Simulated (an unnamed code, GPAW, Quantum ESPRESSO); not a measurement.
# Monolayer T-Tl2O: surface electronic structure, part 6 of 7

Wanted: the bands by layer, the work function or ionisation potential, and valence spectra of monolayer T-Tl2O. Spin–orbit coupling is left out of the bands unless a step names it.

unnamed code, Quantum ESPRESSO 7.5 and GPAW 26.7.0; DFT, LDA, plane-wave PAW, default files, scalar-relativistic (the session's first sound run).

So far. Step 2 (The crystal that the slab is cut from): At this lattice the functional leaves a pressure of -3.6 GPa, which narrows the bands against the functional's own equilibrium. Step 4 (Layer-resolved bands, DOS and potential): The largest force component on a free atom is 0.054 eV/Å, a little over the usual target of 0.03 eV/Å.

## Step 8: Quantum ESPRESSO: bands

Level of this step: DFT, LDA, plane waves, ultrasoft GBRV pseudopotentials, scalar-relativistic (Quantum ESPRESSO).

The bands are solved at chosen points on the fixed potential, and their plane-wave coefficients give each state's share by layer.

Contents of bands.in:

```
&control
  calculation = 'bands'
  prefix = 'pes'
  outdir = './tmp'
  pseudo_dir = './pp'
  verbosity = 'high'
/
&system
  ibrav = 0
  nat = 3
  ntyp = 2
  ecutwfc = 40.0
  ecutrho = 200.0
  occupations = 'smearing'
  nbnd = 24
  smearing = 'fd'
  degauss = 0.00147
/
&electrons
  conv_thr = 1.8e-08
  mixing_beta = 0.3
  electron_maxstep = 120
  mixing_mode = 'local-TF'
  diago_full_acc = .true.
/
ATOMIC_SPECIES
Tl 204.3800 tl_lda_v1.2.uspp.F.UPF
O 15.9990 o_lda_v1.2.uspp.F.UPF
CELL_PARAMETERS angstrom
 3.350450389 0.002422257 -0.000000000
 -1.677441982 2.900432639 0.000000000
 -0.000000000 -0.000000000 18.019466892
ATOMIC_POSITIONS crystal
Tl 0.009029815 0.004514908 0.585044408
O 0.675706464 0.337853232 0.500037964
Tl 0.342312285 0.671156143 0.415029811
K_POINTS crystal
38
 0.50000000 0.00000000 0.00000000 1
 0.45000000 0.00000000 0.00000000 1
 0.40000000 0.00000000 0.00000000 1
 0.35000000 0.00000000 0.00000000 1
 0.30000000 0.00000000 0.00000000 1
 0.25000000 0.00000000 0.00000000 1
 ! [... 30 more points ...]
 0.05555556 0.05555556 0.00000000 1
 0.02777778 0.02777778 0.00000000 1
```

Run with:

```bash
$ OMP_NUM_THREADS=1 mpirun -n 4 pw.x -nk 4 -in bands.in > bands.out
```

The log of the run:

```text
[banner, memory and clock lines left out]
Program PWSCF v.7.5 starts

          URL

     Atomic positions and unit cell read from directory:
     ./tmp/pes.save/

     G-vector sticks info

     bravais-lattice index     =            0
     lattice parameter (alat)  =       6.3314  a.u.
     unit-cell volume          =    1182.1867 (a.u.)^3
     number of atoms/cell      =            3
     number of atomic types    =            2
     number of electrons       =        32.00
     number of Kohn-Sham states=           24
     kinetic-energy cutoff     =      40.0000  Ry
     charge density cutoff     =     200.0000  Ry
     Exchange-correlation= SLA  PZ   NOGX NOGC
                           (   1   1   0   0   0   0   0)

     celldm(1)=   6.331435  celldm(2)=   0.000000  celldm(3)=   0.000000
     celldm(4)=   0.000000  celldm(5)=   0.000000  celldm(6)=   0.000000

     crystal axes: (cart. coord. in units of alat)
               a(1) = (   1.000000   0.000723  -0.000000 )
               a(2) = (  -0.500662   0.865684   0.000000 )
               a(3) = (  -0.000000  -0.000000   5.378221 )

     reciprocal axes: (cart. coord. in units 2 pi/alat)
               b(1) = (  0.999582  0.578100  0.000000 )
               b(2) = ( -0.000835  1.154673  0.000000 )
               b(3) = (  0.000000  0.000000  0.185935 )

     PseudoPot. # 1 for Tl read from file:
     ./pp/tl_lda_v1.2.uspp.F.UPF
     Pseudo is Ultrasoft + core correction, Zval = 13.0
     Generated by new atomic code, or converted to UPF format
     Using radial grid of  899 points,  6 beta functions with:
                l(1) =   0
                l(2) =   0
                l(3) =   1
                l(4) =   1
                l(5) =   2
                l(6) =   2
     Q(r) pseudized with  6 coefficients,  rinner =    1.100   1.100   1.100
                                                       1.100   1.100

     PseudoPot. # 2 for O  read from file:
     ./pp/o_lda_v1.2.uspp.F.UPF
     Pseudo is Ultrasoft + core correction, Zval =  6.0
     Generated by new atomic code, or converted to UPF format
     Using radial grid of  737 points,  5 beta functions with:
                l(1) =   0
                l(2) =   0
                l(3) =   1
                l(4) =   1
                l(5) =   2
     Q(r) pseudized with  8 coefficients,  rinner =    0.900   0.900   0.900
                                                       0.900   0.900

     atomic species   valence    mass     pseudopotential
     Tl               13.00   204.38000     Tl( 1.00)
     O                 6.00    15.99900     O ( 1.00)

     No symmetry found

                                    s                        frac. trans.

      isym =  1     identity

 cryst.   s( 1) = (     1          0          0      )
                  (     0          1          0      )
                  (     0          0          1      )

 cart.    s( 1) = (  1.0000000  0.0000000  0.0000000 )
                  ( -0.0000000  1.0000000  0.0000000 )
                  (  0.0000000  0.0000000  1.0000000 )

   Cartesian axes

     site n.     atom                  positions (alat units)
         1        Tl     tau(   1) = (   0.0067694   0.0039150   3.1464980  )
         2        O      tau(   2) = (   0.5065562   0.2929627   2.6893146  )
         3        Tl     tau(   3) = (   0.0062901   0.5812567   2.2321220  )

   Crystallographic axes

     site n.     atom                  positions (cryst. coord.)
         1        Tl     tau(   1) = (  0.0090298  0.0045149  0.5850444  )
         2        O      tau(   2) = (  0.6757065  0.3378532  0.5000380  )
         3        Tl     tau(   3) = (  0.3423123  0.6711561  0.4150298  )

     number of k points=    38  Fermi-Dirac smearing, width (Ry)=  0.0015
                       cart. coord. in units 2pi/alat
        k(    1) = (   0.4997912   0.2890502   0.0000000), wk =   0.0526316
        k(    2) = (   0.4498120   0.2601452   0.0000000), wk =   0.0526316
        k(    3) = (   0.3998329   0.2312402   0.0000000), wk =   0.0526316
        k(    4) = (   0.3498538   0.2023351   0.0000000), wk =   0.0526316
        k(    5) = (   0.2998747   0.1734301   0.0000000), wk =   0.0526316
        k(    6) = (   0.2498956   0.1445251   0.0000000), wk =   0.0526316
        k(    7) = (   0.1999165   0.1156201   0.0000000), wk =   0.0526316
        k(    8) = (   0.1499373   0.0867151   0.0000000), wk =   0.0526316
        k(    9) = (   0.0999582   0.0578100   0.0000000), wk =   0.0526316
        k(   10) = (   0.0499791   0.0289050   0.0000000), wk =   0.0526316
        k(   11) = (   0.0000000   0.0000000   0.0000000), wk =   0.0526316
        k(   12) = (  -0.0000417   0.0577336   0.0000000), wk =   0.0526316
        k(   13) = (  -0.0000835   0.1154673   0.0000000), wk =   0.0526316
        k(   14) = (  -0.0001252   0.1732009   0.0000000), wk =   0.0526316
        k(   15) = (  -0.0001670   0.2309346   0.0000000), wk =   0.0526316
        k(   16) = (  -0.0002087   0.2886682   0.0000000), wk =   0.0526316
[...]
cryst. coord.
[...]
k(   31) = (   0.2222222   0.2222222   0.0000000), wk =   0.0526316
        k(   32) = (   0.1944444   0.1944444   0.0000000), wk =   0.0526316
        k(   33) = (   0.1666667   0.1666667   0.0000000), wk =   0.0526316
        k(   34) = (   0.1388889   0.1388889   0.0000000), wk =   0.0526316
        k(   35) = (   0.1111111   0.1111111   0.0000000), wk =   0.0526316
        k(   36) = (   0.0833333   0.0833333   0.0000000), wk =   0.0526316
        k(   37) = (   0.0555556   0.0555556   0.0000000), wk =   0.0526316
        k(   38) = (   0.0277778   0.0277778   0.0000000), wk =   0.0526316

     Dense  grid:    56559 G-vectors     FFT dimensions: (  30,  30, 160)

     Smooth grid:    40439 G-vectors     FFT dimensions: (  25,  25, 144)

     Check: negative core charge=   -0.000006

     The potential is recalculated from file :
     ./tmp/pes.save/charge-density

     negative rho (up, down):  9.661E-02 0.000E+00
     Starting wfcs are   22 randomized atomic wfcs +    2 random wfcs

     Band Structure Calculation
     Davidson diagonalization with overlap

     Computing kpt #:     1  of    10 on this pool

     Computing kpt #:     2  of    10 on this pool

     Computing kpt #:     3  of    10 on this pool

     Computing kpt #:     4  of    10 on this pool

     Computing kpt #:     5  of    10 on this pool

     Computing kpt #:     6  of    10 on this pool

     Computing kpt #:     7  of    10 on this pool

     Computing kpt #:     8  of    10 on this pool

     Computing kpt #:     9  of    10 on this pool

     Computing kpt #:    10  of    10 on this pool

     ethr =  5.62E-11,  avg # of iterations = 66.9

     End of band structure calculation

          k = 0.4998 0.2891 0.0000 (  5058 PWs)   bands (ev):

   -16.6540 -10.6403 -10.5501 -10.3468 -10.1235  -9.8504  -9.8263  -9.7882
    -9.6800  -9.6740  -9.6594  -5.6901  -3.3549  -2.7091  -1.8596  -0.0222
     0.5344   2.9102   5.5267   6.7042   7.9172   8.0489   8.5275   8.7773

          k = 0.4498 0.2601 0.0000 (  5063 PWs)   bands (ev):

   -16.6643 -10.6320 -10.5446 -10.3392 -10.1197  -9.8577  -9.8258  -9.7948
    -9.6955  -9.6892  -9.6746  -5.6851  -3.8552  -2.2436  -1.8449  -0.4789
     1.1534   2.9411   5.4448   6.5120   7.9886   8.0352   8.2164   8.8215

          k = 0.3998 0.2312 0.0000 (  5049 PWs)   bands (ev):

   -16.6941 -10.6079 -10.5278 -10.3171 -10.1095  -9.8788  -9.8254  -9.8138
    -9.7394  -9.7321  -9.7183  -5.6744  -4.5455  -1.8028  -1.7482  -0.8939
     2.1149   3.0652   5.2037   6.1380   7.5192   7.9922   8.1980   8.8386

          k = 0.3499 0.2023 0.0000 (  5069 PWs)   bands (ev):

   -16.7405 -10.5717 -10.5017 -10.2842 -10.0953  -9.9155  -9.8480  -9.8375
    -9.7936  -9.7906  -9.7837  -5.6723  -5.1805  -1.7387  -1.7298  -0.8628
     3.1380   3.3953   4.8374   5.8392   6.8681   7.7481   8.3256   8.5299

          k = 0.2999 0.1734 0.0000 (  5065 PWs)   bands (ev):

   -16.7990 -10.5290 -10.4670 -10.2481 -10.0847  -9.9696  -9.9148  -9.9006
    -9.8643  -9.8261  -9.8043  -5.7978  -5.6185  -1.9005  -1.6606  -0.7216
     3.5416   4.2455   4.7121   5.7443   6.2921   7.4128   7.7733   8.9493

          k = 0.2499 0.1445 0.0000 (  5069 PWs)   bands (ev):

   -16.8636 -10.4878 -10.4248 -10.2279 -10.0994 -10.0448  -9.9831  -9.9776
[...]
k = 0.1999 0.1156 0.0000 (  5079 PWs)   bands (ev):

[...]
k = 0.1499 0.0867 0.0000 (  5091 PWs)   bands (ev):

[...]
k = 0.1000 0.0578 0.0000 (  5069 PWs)   bands (ev):

[...]
k = 0.0500 0.0289 0.0000 (  5037 PWs)   bands (ev):

[...]
k = 0.0000 0.0000 0.0000 (  5049 PWs)   bands (ev):

[...]
k =-0.0000 0.0577 0.0000 (  5037 PWs)   bands (ev):

[...]
k =-0.0001 0.1155 0.0000 (  5069 PWs)   bands (ev):

[...]
k =-0.0001 0.1732 0.0000 (  5091 PWs)   bands (ev):

[...]
k =-0.0002 0.2309 0.0000 (  5079 PWs)   bands (ev):

[...]
k =-0.0002 0.2887 0.0000 (  5069 PWs)   bands (ev):

[...]
k =-0.0003 0.3464 0.0000 (  5065 PWs)   bands (ev):

[...]
k =-0.0003 0.4041 0.0000 (  5069 PWs)   bands (ev):

[...]
k =-0.0003 0.4619 0.0000 (  5049 PWs)   bands (ev):

[...]
k =-0.0004 0.5196 0.0000 (  5063 PWs)   bands (ev):

[...]
k =-0.0004 0.5773 0.0000 (  5058 PWs)   bands (ev):

[...]
k = 0.4716 0.8183 0.0000 (  5044 PWs)   bands (ev):

[...]
k = 0.4439 0.7701 0.0000 (  5042 PWs)   bands (ev):

[...]
k = 0.4161 0.7220 0.0000 (  5042 PWs)   bands (ev):

[...]
k = 0.3884 0.6739 0.0000 (  5010 PWs)   bands (ev):

[...]
k = 0.3607 0.6257 0.0000 (  5004 PWs)   bands (ev):

[...]
k = 0.2219 0.3851 0.0000 (  5044 PWs)   bands (ev):

[...]
k = 0.1942 0.3369 0.0000 (  5038 PWs)   bands (ev):

[...]
k = 0.1665 0.2888 0.0000 (  5049 PWs)   bands (ev):

[...]
k = 0.1387 0.2407 0.0000 (  5057 PWs)   bands (ev):

[...]
k = 0.1110 0.1925 0.0000 (  5083 PWs)   bands (ev):

[...]
k = 0.0832 0.1444 0.0000 (  5087 PWs)   bands (ev):

[...]
-9.9194  -9.8170  -9.8114  -6.8577  -5.8313  -1.7390  -1.4444  -0.9535
     2.3613   4.2255   5.0175   6.2648   6.4680   8.1142   9.1304   9.3359

          k = 0.0555 0.0963 0.0000 (  5075 PWs)   bands (ev):

   -17.0354 -10.4741 -10.3487 -10.3139 -10.2886 -10.2692 -10.1963  -9.9176
    -9.8969  -9.8135  -9.8123  -7.0208  -5.8963  -1.5600  -1.3750  -1.0670
     1.9315   4.1383   4.8016   6.1572   6.2465   8.6660   9.2919   9.3977

          k = 0.0277 0.0481 0.0000 (  5045 PWs)   bands (ev):

   -17.0628 -10.5152 -10.3448 -10.3383 -10.3276 -10.2537 -10.2358  -9.8837
    -9.8775  -9.8162  -9.8159  -7.1146  -5.9410  -1.3952  -1.3378  -1.1438
     1.6250   4.0785   4.6716   6.0836   6.1124   8.7182   9.1748  10.1252

     XML data file, pseudopotentials, collected wavefunctions

```

A(k,E), total over k along the path and E. Zero: valence-band maximum.

Ten even steps from '_' (0.03 eV⁻¹) to '@' (2.37 eV⁻¹), each cell a mean:
```
__..++====++++====++--________----==::##====++++++====++..__
____------==++==--==::________::::--==##==--==++==------____
..--++--________..==**..........==++==::--..________--++--..
====::::::______--..--========++@@::::____--______::::::====
__::____--..__::::__..::____..----==::____::::__..--____::__
__..____..==----______..____..--__..________----==..____..__
::..______..::________--__..==________________::..______..::
--______________________++==::____________________________--
==______________________++++==--..::______________________==
--::----::......::--::--......--##**++==--::......::----::--
..======**%%@@%%++--==--____..==--==**==--++%%@@%%**======..
--##%%##%%%%##%%####%%**--====..____..==##%%%%##%%%%##%%##--
++==--==::......--==--++----......__..====--......::==--==++
==____________________..++++--========..__________________==
--______________________++**##....::..____________________--
::..__________________--....::--..::..__________________..::
__::________________..::______--**==--__________________::__
__::::______________--..____..==++==--::______________::::__
====**==::....::--++**==--====::__..==##++--::....::==**====
....--++--======--++::......__________::++--======--++--....
______----::..::==..____________________..==::..::----______
________::====--..________________________..--====::________
```
Columns: k along the path (Å⁻¹) from 0 to 5.12 (not evenly spaced); rows upwards: E (eV) from -7.44 to 4.73.

Peaks of A(k,E) at the labelled points: for each region the eleven nearest the zero at most, each over 6 % of that point's highest, and the highest may be left out; weight and spread sum the levels within three half widths or 0.3 eV, so near peaks share levels. Peaks of the spectral function, the first 40 of 100 rows:

| point | weight on | E (eV) | A (1/eV) | weight near the peak | rms spread of levels (eV) |
| --- | --- | --- | --- | --- | --- |
| (½,0) | total | -5.72 | 1.619 | 1 | 0 |
| (½,0) | total | -3.38 | 1.783 | 1 | 0 |
| (½,0) | total | -2.74 | 1.839 | 1 | 0 |
| (½,0) | total | -1.88 | 1.738 | 1 | 0 |
| (½,0) | total | -0.04 | 1.82 | 2 | 0.278 |
| (½,0) | total | 0.5 | 1.812 | 2 | 0.278 |
| (½,0) | total | 2.88 | 1.626 | 1 | 0 |
| (½,0) | top | -5.72 | 0.266 | 0.163 | 0 |
| (½,0) | top | -3.38 | 0.336 | 0.174 | 0 |
| (½,0) | top | -2.74 | 0.614 | 0.364 | 0 |
| (½,0) | top | -1.92 | 0.102 | 0.034 | 0 |
| (½,0) | top | -0.04 | 0.625 | 0.71 | 0.278 |
| (½,0) | top | 0.5 | 0.652 | 0.71 | 0.278 |
| (½,0) | top | 2.88 | 0.529 | 0.326 | 0 |
| (½,0) | middle | -5.72 | 0.702 | 0.435 | 0 |
| (½,0) | middle | -3.38 | 0.595 | 0.349 | 0 |
| (½,0) | middle | -2.74 | 0.234 | 0.069 | 0 |
| (½,0) | middle | -1.88 | 1.329 | 0.821 | 0 |
| (½,0) | middle | -0.04 | 0.437 | 0.347 | 0.249 |
| (½,0) | middle | 0.48 | 0.214 | 0.347 | 0.249 |
| (½,0) | middle | 2.88 | 0.375 | 0.23 | 0 |
| Γ | total | -7.18 | 1.64 | 1 | 0 |
| Γ | total | -5.98 | 1.646 | 1 | 0 |
| Γ | total | -1.32 | 4.272 | 3 | 0.074 |
| Γ | total | 1.48 | 1.64 | 1 | 0 |
| Γ | total | 4.04 | 1.816 | 2 | 0.285 |
| Γ | total | 4.6 | 1.84 | 2 | 0.285 |
| Γ | top | -7.18 | 0.478 | 0.291 | 0 |
| Γ | top | -5.98 | 0.564 | 0.345 | 0 |
| Γ | top | -1.2 | 0.399 | 0.256 | 0.046 |
| Γ | top | 1.48 | 0.428 | 0.264 | 0 |
| Γ | top | 4.04 | 0.577 | 0.44 | 0.233 |
| Γ | top | 4.58 | 0.224 | 0.44 | 0.233 |
| Γ | middle | -7.18 | 0.234 | 0.141 | 0 |
| Γ | middle | -5.98 | 0.259 | 0.155 | 0 |
| Γ | middle | -1.34 | 3.17 | 2.117 | 0.058 |
| Γ | middle | 1.48 | 0.497 | 0.3 | 0 |
| (0,½) | total | -5.72 | 1.619 | 1 | 0 |
| (0,½) | total | -3.38 | 1.783 | 1 | 0 |
| (0,½) | total | -2.74 | 1.839 | 1 | 0 |

Levels are drawn here with a half width of 0.2 eV, so heights of A(k,E) don't compare between steps with other widths.

(Continued in part 7 of 7.)

[Logs are printed without paths, hosts, clocks, repeated set-up lines and the standing remarks that a program may print on its own settings, such as how far it seeks lower states.]

[Hosts, paths, dates, database ids (printed as entryN), source tags and the programs' standing remarks are cut or masked in the printed files.]

[Maps of the electrostatic potential energy from the unnamed code leave out the sawtooth potential of an applied field or a dipole correction, so their vacuum need not be flat; work functions include it.]
